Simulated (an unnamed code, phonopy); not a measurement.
# GaAs: highest at Gamma without the LO-TO term against volume, fitted and tested on a withheld row

System: GaAs, 1 Ga and 1 As in the cell, space group F-43m. From the study “GaAs (F-43m): a volume series of phonon spectra”.

Method: DFT LDA, scalar-relativistic, plane waves, PAW (unnamed code). Settings shared by all rows: cutoff 420 eV.

Results; the value marked ? is withheld:

```tsv
volume (Å³/atom)	highest at Gamma without the LO-TO term (cm⁻¹)
21.329	278.86
21.659	?
21.989	268.71
22.319	263.84
22.649	259.11
23.088	252.99
```

**Question.** What highest at Gamma without the LO-TO term should the row at volume = 21.659 Å³/atom hold? Fit a suitable law to the other rows.

**Law.** A mode with a constant Grüneisen parameter γ obeys ln ω = const − γ ln V, a straight line in u = ln(V/22.319). In symbols, ln ω = c0 + c1 u, with highest at Gamma without the LO-TO term in cm⁻¹.

**Fit.** Least squares on 5 rows: the means are -0.002343 for u and 5.57804 for ln ω; the sums about the means are Sxx = 0.0036159 and Sxy = -0.00444099. So c1 = Sxy/Sxx = -1.2282 and c0 = 5.57804 − c1 × (-0.002343) = 5.57516.

```tsv
volume (Å³/atom)	u	ln ω	computed	fit	computed − fit
21.329	-0.045371	5.6307	278.86	278.909	-0.049
21.989	-0.014896	5.5936	268.71	268.662	0.048
22.319	0	5.5753	263.84	263.792	0.048
22.649	0.014677	5.5573	259.11	259.079	0.031
23.088	0.033875	5.5333	252.99	253.042	-0.052
```

The slope gives γ = −c1 = 1.23: the frequency falls as the cell expands.

**Prediction.** At volume = 21.659 Å³/atom, u = -0.030017, the fit gives ln ω = 5.6120, so the law predicts 273.698 cm⁻¹. The computed value is 273.71 cm⁻¹, 0.012 above the prediction (under 0.1 % of it). The row lies between fitted rows, so this is an interpolation.

Measured cost of this study's runs, whether or not they are used above (unnamed code, LDA, GaAs, 2 atoms, cutoff 420 eV), all on 4 threads of AMD EPYC 9R14 (Zen 4), shared host:

| run | k-mesh | q-mesh | runs | wall time |
| --- | --- | --- | --- | --- |
| SCF | 6×6×6 | – | 1 | 1.4 s |
| cell relaxation | 12×12×12 | – | 2 | 2.5 to 3.3 s each |
| DFPT phonons | 12×12×12 | 4×4×4 | 6 | 3.2 to 3.4 min each |
| SCF | 12×12×12 | – | 5 | 0.85 to 1.8 s each |

[Logs are printed without paths, hosts, clocks, repeated set-up lines and the standing remarks that a program may print on its own settings, such as how far it seeks lower states.]

[Hosts, paths, dates, database ids (printed as entryN), source tags and the programs' standing remarks are cut or masked in the printed files.]

[A step with changed settings may run another functional than the one named; its input shows which.]

[Pressures of single members of a volume series are the stress at the run's cutoff; with an incomplete basis they can lie off −dE/dV of the same runs, and they are not shown converged.]
